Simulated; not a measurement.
## Formation energy and levels of the hydrogen on a lattice site H_O in Al2O3 (R-3c)

Charge states of H_O in Al2O3 (R-3c), set against the band edges. Model: a cell of 80 host atoms with 1 O taken out and 1 H put in.

Method: place-levels on PBEsol runs: charge-transition levels and formation energies with image-charge correction and potential alignment at the atomic sites.

**What experiment says.**

For Al2O3, alpha (corundum) (high-purity reference sample), “Multi-petahertz electron interference in Cr:Al2O3 solid-state material” (2018, pmc:5906618) quotes earlier work: band gap (optical band gap of host from absorption) 8.7 eV [literature value quoted for a high-purity sample; optical absorption edge, temperature …].

### 1. Starting point

The cell holds 80 atoms: 32 Al, 47 O and 1 H. Its edges and angles: a = 10.280 Å, b = 10.280 Å, c = 10.280 Å, α = 55.3°, β = 55.3°, γ = 55.3°. It derives from Al2O3 (space group R-3c). Nearest the centre at fractional (0.625, 0.278, 0.472): H49 at 0.00 Å, Al41 at 1.86 Å, Al2 at 1.86 Å, Al54 at 1.97 Å, Al53 at 1.97 Å, O16 at 2.53 Å, O80 at 2.53 Å, O58 at 2.62 Å.

Screening for the image-charge correction: ε∞ = (3.30, 3.30, 3.26), ε0 = (9.72, 9.72, 11.81), computed on the host (DFPT, PBEsol).

The cell's shortest repeat is 9.5 Å.

### 2. Charge states

Levels follow from differences of total energies between charge states, each relaxed by itself.

Random displacements of about 0.05 Å break the site symmetry at the start, so that the relaxation can reach a distorted minimum if there is one. Forces are taken at one point at (¼, ¼, ¼). The cell holds 1 electron more than the neutral one, with a uniform background that keeps it neutral on the whole.

The sampling was tested on the host first: at the k-points planned (1x1x1 shifted 0.25 0.25 0.25) its energy lies 0.004 eV an atom from the dense-mesh value, under the bound of 0.02 eV set for this test; that bounds the host's error, not the defect's.

One of the inputs; charge, spin and start change from state to state.

The input, qm1.relax/input.yaml:

```yaml
crystal:
  lattice:
    - [4.77386743, 2.75619364, 8.67653806]
    - [-4.77386743, 2.75619364, 8.67653806]
    - [0.0, -5.51238729, 8.67653806]
  atoms:
    - { symbol: Al, position: [0.32396044, 0.32396044, 0.32396044] }
    - { symbol: Al, position: [0.42603956, 0.42603956, 0.42603956] }
[... 8 atom lines left out ...]
    - { symbol: Al, position: [0.32396044, 0.32396044, 0.82396044] }
[... 4 atom lines left out ...]
    - { symbol: O, position: [0.47207012, 0.125, 0.77792988] }
[... 1 atom line left out ...]
    - { symbol: O, position: [0.375, 0.22207012, 0.52792988] }
[... 1 atom line left out ...]
    - { symbol: O, position: [0.27792988, 0.47207012, 0.625] }
[... 5 atom lines left out ...]
    - { symbol: O, position: [0.47207012, 0.625, 0.27792988] }
[... 14 atom lines left out ...]
    - { symbol: Al, position: [0.82396044, 0.32396044, 0.32396044] }
[... 2 atom lines left out ...]
    - { symbol: Al, position: [0.67603956, 0.17603956, 0.17603956] }
    - { symbol: O, position: [0.72207012, 0.02792988, 0.375] }
    - { symbol: O, position: [0.97207012, 0.125, 0.27792988] }
    - { symbol: O, position: [0.52792988, 0.375, 0.22207012] }
[... 1 atom line left out ...]
    - { symbol: H, position: [0.625, 0.27792988, 0.47207012] }
    - { symbol: O, position: [0.77792988, 0.47207012, 0.125] }
[... 2 atom lines left out ...]
    - { symbol: Al, position: [0.57396044, 0.07396044, 0.57396044] }
    - { symbol: Al, position: [0.67603956, 0.17603956, 0.67603956] }
[... 2 atom lines left out ...]
    - { symbol: O, position: [0.52792988, 0.375, 0.72207012] }
    - { symbol: O, position: [0.875, 0.22207012, 0.52792988] }
[... 3 atom lines left out ...]
    - { symbol: Al, position: [0.92603956, 0.92603956, 0.42603956] }
[... 2 atom lines left out ...]
    - { symbol: O, position: [0.72207012, 0.52792988, 0.375] }
[... 14 atom lines left out ...]
    - { symbol: O, position: [0.77792988, 0.97207012, 0.625] }
  host:
    repeats: [2, 2, 2]
    atoms:
      - { symbol: Al, position: [0.64792089, 0.64792089, 0.64792089] }
      - { symbol: Al, position: [0.85207911, 0.85207911, 0.85207911] }
      # ... 8 more atoms of the perfect host
total_charge: -1
basis:
  ecutwfc: 420
  xc_grid: 2
hamiltonian:
  xc: pbesol
kpoints:
  mp_grid: { grid: [1, 1, 1], shift: [0.25, 0.25, 0.25] }
scf:
  occupations: { method: fixed }
  max_iter: 60
output:
  forces: true
  charged_corrections:
    epsilon: [3.3, 3.3, 3.26]
    static_epsilon: [9.72, 9.72, 11.81]
    defect_position: [0.625, 0.278073, 0.471927]
relax:
  f_tol: 0.02
  max_steps: 80
  random_displacement: { amplitude: 0.05, seed: 3377 }
checkpoint:
  write: "../qm1.relax.run"
  compress: false
  write_wavefunctions: true
  write_every: 100000
```

On the command line:

```
dft run input.yaml --threads 8 --pin off --max-ram 22609MiB --backend cpu --events-out ev --progress --plain --runs-dir out
```

Defect states can disperse in a cell of this size, so the energy is taken again at a 2×2×2 shifted mesh, on the relaxed structure.

The run of this state that the levels use, under PBEsol:

The input, qm1.point/input.yaml:

```yaml
crystal:
  checkpoint: "../qm1.relax.run"
  host: checkpoint
total_charge: -1
basis:
  ecutwfc: 420
  xc_grid: 2
hamiltonian:
  xc: pbesol
kpoints:
  mp_grid: { grid: [2, 2, 2], shift: [0.5, 0.5, 0.5] }
scf:
  occupations: { method: fermi_dirac, width: 0.01 }
  max_iter: 60
output:
  forces: true
  eigenvalues: true
  charged_corrections:
    epsilon: [3.3, 3.3, 3.26]
    static_epsilon: [9.72, 9.72, 11.81]
    defect_position: [0.625, 0.278073, 0.471927]
  eigenstates: { localisation: true }
  populations: true
  band_densities: [{ bands: [v1, v1] }, { bands: [c1, c1] }]
  write_density: true
  write_potential: true
  volumetric_format: npy
checkpoint:
  read: "../qm1.relax.run"
  write: "../qm1.point.run"
  compress: false
  write_wavefunctions: false
  write_every: 100000
```

Relaxations under PBEsol at one point at (¼, ¼, ¼); times on 8 threads of Arm Neoverse V2, shared host:

| charge | moment (μB) | occupations | outcome | steps | largest displacement against the far atoms (Å) | time |
| --- | --- | --- | --- | --- | --- | --- |
| −1 | 0 | fixed | converged | 14 | 0.62 | 75 s |
| 0 | 1 | fixed | converged | 8 | 0.36 | 83 s |
| +1 | 0 | fixed | converged | 5 | 0.11 | 27 s |
| +2 | 1 | fixed | converged | 6 | 0.11 | 81 s |

Single points under PBEsol at a 2×2×2 shifted mesh; times on 8 threads of Arm Neoverse V2, shared host:

| charge | moment (μB) | occupations | outcome | time |
| --- | --- | --- | --- | --- |
| −1 | 0 | fermi-dirac | converged | 35 s |
| 0 | 1 | fermi-dirac | converged | 86 s |
| +1 | 0 | fermi-dirac | converged | 34 s |
| +2 | 1 | fermi-dirac | converged | 1.7 min |

Distances (Å) from H49 to the nearest atoms after relaxation with PBEsol:

| charge | moment (μB) | 1. | 2. | 3. | 4. | 5. | 6. |
| --- | --- | --- | --- | --- | --- | --- | --- |
| −1 | 0 | Al 1.55 | Al 1.68 | O 2.20 | Al 2.31 | Al 2.37 | O 2.39 |
| 0 | 1 | Al 1.68 | Al 1.85 | Al 2.19 | Al 2.25 | O 2.39 | O 2.42 |
| +1 | 0 | Al 1.92 | Al 1.92 | Al 2.16 | Al 2.16 | O 2.56 | O 2.56 |
| +2 | 1 | Al 1.91 | Al 1.91 | Al 2.15 | Al 2.15 | O 2.56 | O 2.56 |

### 3. Levels against the band edges, PBEsol

A charged cell interacts with its images and the background, and its potential has another zero than the host's. place-levels removes the first by a point-charge model, screened by the static dielectric constant since the ions have relaxed around the charge, and the second by comparing potentials at atoms far from the defect.

The host is a run of the defect-free crystal in the same cutoffs, grids and k-points, so that basis and sampling errors cancel in part in the differences. The host is run in a cell of 10 atoms on a matching mesh. Its band edges are searched through the zone by a band path, so the gap is smaller than, or equal to, that on the mesh. Chemical potentials are energies per atom of O (O2 molecule) and H (H2 molecule), run with the same functional and cutoff.

The input, levels.point.yaml:

```yaml
host:
  run: host.point.run
states: [qm1.point.run, q0_M1.point.run, qp1.point.run, qp2_M1.point.run]
geometry_from:
  qm1.point.run: qm1.relax.run
  q0_M1.point.run: q0_M1.relax.run
  qp1.point.run: qp1.relax.run
  qp2_M1.point.run: qp2_M1.relax.run
  host.point.run: host.relax.run
chemical_potentials:
  O:
    energy: -558.282649
    dataset: "<sha256 of the dataset>"
  H:
    energy: -15.609288
    dataset: "<sha256 of the dataset>"
epsilon: [3.3, 3.3, 3.26]
static_epsilon: [9.72, 9.72, 11.81]
vertical:
  - { from: qm1.point.run, to: qm1.point_neutral.run }
  - { from: qp1.point.run, to: qp1.point_neutral.run }
  - { from: qp2_M1.point.run, to: qp2_M1.point_neutral.run }
```

On the command line:

```
dft place-levels levels.point.yaml -- --threads 8 --pin off --max-ram 22609MiB
```

Numbers of over 12 decimals in the logs are rounded to 6 here.

Output:

```text
[... repeated set-up lines and file paths are left out, and long positions are rounded to six places ...]
(+2/+1) 0.000 eV above the valence edge (-0.514 eV without the band-filling correction), 6.030 eV under the conduction edge
(+1/0) 5.760 eV above the valence edge, 0.269 eV under the conduction edge
(0/-1) 5.939 eV above the valence edge, 0.091 eV under the conduction edge
formation energy of charge +2: +2.419 eV with the Fermi level at the valence edge
formation energy of charge +1: +2.419 eV with the Fermi level at the valence edge
formation energy of charge 0: +8.179 eV with the Fermi level at the valence edge
formation energy of charge -1: +14.118 eV with the Fermi level at the valence edge
vertical -1 to 0: no energy, since no alignment is typed
  the change from vertical[0].from (qm1.point.run) to vertical[0].to (qm1.point_neutral.run): by its potential at epsilon [3.3, 3.3, 3.26] it stands at 0.536 0.274 0.488, with an rms radius of about 1.6 Å (1.1 0.8 0.8 Å across the planes of the cell's [...]
vertical +1 to 0: no energy, since no alignment is typed
  the change from vertical[1].from (qp1.point.run) to vertical[1].to (qp1.point_neutral.run): by its potential at epsilon [3.3, 3.3, 3.26] it stands at 0.625 0.282 0.469, with an rms radius of about 3.1 Å (2.1 1.6 1.6 Å across the planes of the cell's [...]
vertical +2 to 0: no energy, since no alignment is typed
  the change from vertical[2].from (qp2_M1.point.run) to vertical[2].to (qp2_M1.point_neutral.run): by its potential at epsilon [3.3, 3.3, 3.26] it stands at 0.621 0.287 0.460, with an rms radius of about 4.1 Å (2.6 2.2 2.2 Å across the planes of the cell's [...]
  edges by pbesol, gap 6.030 eV; the host is sampled to repeats of 19.10 Å
  the defect's cells are sampled to repeats of 19.10 Å, like sampling
  charge +2: -43300.2587 eV with its correction of +0.441 eV, at epsilon [9.72, 9.72, 11.81], aligned at sites: -0.2343 eV, mean over 29 atomic sites at or beyond 4.77 Å from the host's site at [0.6250, 0.2779, 0.4721] by the defect at [0.6250, 0.2781, [...]
  states[3] (qp2_M1.point.run): levels filled in part (TS 0.006 eV): its energy is of no whole electron's
  charge +1: -43293.2328 eV with its correction of +0.116 eV, at epsilon [9.72, 9.72, 11.81], aligned at sites: -0.1118 eV, mean over 29 atomic sites at or beyond 4.77 Å from the host's site at [0.6250, 0.2779, 0.4721] by the defect at [0.6250, 0.2781, [...]
  charge 0: +0.000 eV for its dipole among its images, +0.000 omitted
  charge -1: -43266.4533 eV with its correction of +0.319 eV, at epsilon [9.72, 9.72, 11.81], aligned at sites: -0.0918 eV, mean over 29 atomic sites at or beyond 4.77 Å from the host's site at [0.6250, 0.2779, 0.4721] by the defect at [0.6250, 0.2781, [...]
  of states[3] (qp2_M1.point.run): it parts from the run at its places by a charge that spreads by about 2.6 Å along one vector (1.4 Å or more is wide), by its potential at epsilon [3.3, 3.3, 3.26], taken for that of held ions (one typed too small widens it), [...]
  of states[2] (qp1.point.run): it parts from the run at its places by a charge that spreads by about 2.1 Å along one vector (1.4 Å or more is wide), by its potential at epsilon [3.3, 3.3, 3.26], taken for that of held ions (one typed too small widens it), [...]
  of states[1] (q0_M1.point.run): its displacements don't fall off away from the defect: farther atoms stand 0.014 Å off the host's places. [...]
  of states[0] (qm1.point.run): its displacements don't fall off away from the defect: farther atoms stand 0.026 Å off the host's places. [...]
  of vertical[0].from (qm1.point.run): its displacements don't fall off away from the defect: farther atoms stand 0.026 Å off the host's places. [...]
  of vertical[0].to (qm1.point_neutral.run): its displacements don't fall off away from the defect: farther atoms stand 0.026 Å off the host's places. [...]
  of vertical[1].from (qp1.point.run): it parts from the run at its places by a charge that spreads by about 2.1 Å along one vector (1.4 Å or more is wide), by its potential at epsilon [3.3, 3.3, 3.26], taken for that of held ions (one typed too small widens [...]
  of vertical[1].to (qp1.point_neutral.run): its moments are held at its close (magnetization.spin_locking), by a field of 0.177 eV a Bohr magneton, and its energy and levels are of the state that this holds: a run that lets them go can end lower
  vertical[2].from (qp2_M1.point.run): levels filled in part (TS 0.006 eV): its energy is of no whole electron's
  of vertical[2].from (qp2_M1.point.run): its moments are held at its close (magnetization.spin_locking), by a field of 0.004 eV a Bohr magneton, and its energy and levels are of the state that this holds: a run that lets them go can end lower; [...]
  of vertical[2].to (qp2_M1.point_neutral.run): its moments are held at its close (magnetization.spin_locking), by a field of 0.160 eV a Bohr magneton, and its energy and levels are of the state that this holds: a run that lets them go can end lower
```

Elapsed: 0.42 s, on 8 threads of Arm Neoverse V2, shared host.

Levels between the charges placed, in eV above the valence top:

|  | gap (eV) | (+2/+1) | (+1/0) | (0/−1) |
| --- | --- | --- | --- | --- |
| PBEsol | 6.03 | 0.00 | 5.76 | 5.94 |

Corrections by state:

| charge | moment (μB) | image terms and alignment (eV) | band filling (eV) | ε used | over the lowest of its charge, as the program ranks them, band filling apart (eV) |
| --- | --- | --- | --- | --- | --- |
| +2 | 1.0 | 0.441 | -0.514 | principal values (9.72, 9.72, 11.81) | 0.000 |
| +1 | 0.0 | 0.116 | - | principal values (9.72, 9.72, 11.81) | 0.000 |
| 0 | 1.0 | 0.000 | - | - | 0.000 |
| −1 | 0.0 | 0.319 | - | principal values (9.72, 9.72, 11.81) | 0.000 |

The charged structures listed were also run neutral, and place-levels reads from each pair, by the potential or the spins, how wide the charge is by which they differ; that can be the carrier of either run.

| charge | rms radius (Å) | spread where it is widest against the cell (Å) | wide from (Å) | reading |
| --- | --- | --- | --- | --- |
| +2 | 4.1 | 2.64 | 1.36 | wide |
| +1 | 3.1 | 2.09 | 1.36 | wide |
| −1 | 1.6 | 1.10 | 1.36 | narrow |

The neutral runs of these pairs need not share the spin of the lowest neutral state, and very wide values only mean spread over the cell.

From the program's caveats on the states, each cut to its opening words:

- charge +2 (1 μB): it parts from the run at its places by a charge that spreads by about 2.6 Å along one vector (1.4 Å or more is wide), by its potential at epsilon [3.3, 3.3, [...]
- charge +2 (1 μB): a band-filling correction moves a carrier to the host's band edge, which changes its energy by -0.514 eV
- charge +2 (1 μB): its moments are held at its close (magnetization.spin_locking), by a field of 0.004 eV a Bohr magneton, and its energy and levels are of the state that this [...]
- charge +1: it parts from the run at its places by a charge that spreads by about 2.1 Å along one vector (1.4 Å or more is wide), by its potential at epsilon [3.3, 3.3, [...]
- charge 0 (1 μB): its displacements don't fall off away from the defect: farther atoms stand 0.014 Å off the host's places
- charge −1: its displacements don't fall off away from the defect: farther atoms stand 0.026 Å off the host's places

The host's formation energy from the elements is -3.094 eV per atom; it sets how far the chemical potentials can move.

Limit set by the element alone; other compounds of these elements are not counted. Chemical potentials from the elements' reference states: Al 0.00 eV, O -5.16 eV, H 0.00 eV. Formation energy by charge state (Al-rich; gap 6.03 eV):

| charge | at valence top (eV) | at conduction bottom (eV) | correction included (eV) |
| --- | --- | --- | --- |
| +2 | -2.74 | 9.32 | -0.07 |
| +1 | -2.74 | 3.29 | 0.12 |
| 0 | 3.02 | 3.02 | 0.00 |
| −1 | 8.96 | 2.93 | 0.32 |

Fermi level (eV), lowest formation energy (eV) and a bar from the least value:
```
     0.00      -2.74 
     0.55      -2.19 ###
     1.10      -1.64 ######
     1.64      -1.09 #########
     2.19      -0.55 ############
     2.74       0.00 ##############
     3.29       0.55 #################
     3.84       1.10 ####################
     4.39       1.65 #######################
     4.93       2.20 ##########################
     5.48       2.74 #############################
     6.03       2.93 ##############################
```

[end of part 1 of 2]

[Logs are printed without paths, hosts, clocks, repeated set-up lines and the standing remarks that a program may print on its own settings, such as how far it seeks lower states.]

[Hosts, paths, dates, database ids (printed as entryN), source tags and the programs' standing remarks are cut or masked in the printed files.]

[Where a table of states has a column of steps, it counts the stored structures, which are thinned; the runs took as many ionic steps or more.]

[A defect's name tells the site on which it was built; relaxed atoms can leave that site.]

[For some hosts the program warned that the k-mesh of the response run may be too coarse for force constants and the static dielectric constant; such warnings are not shown here.]
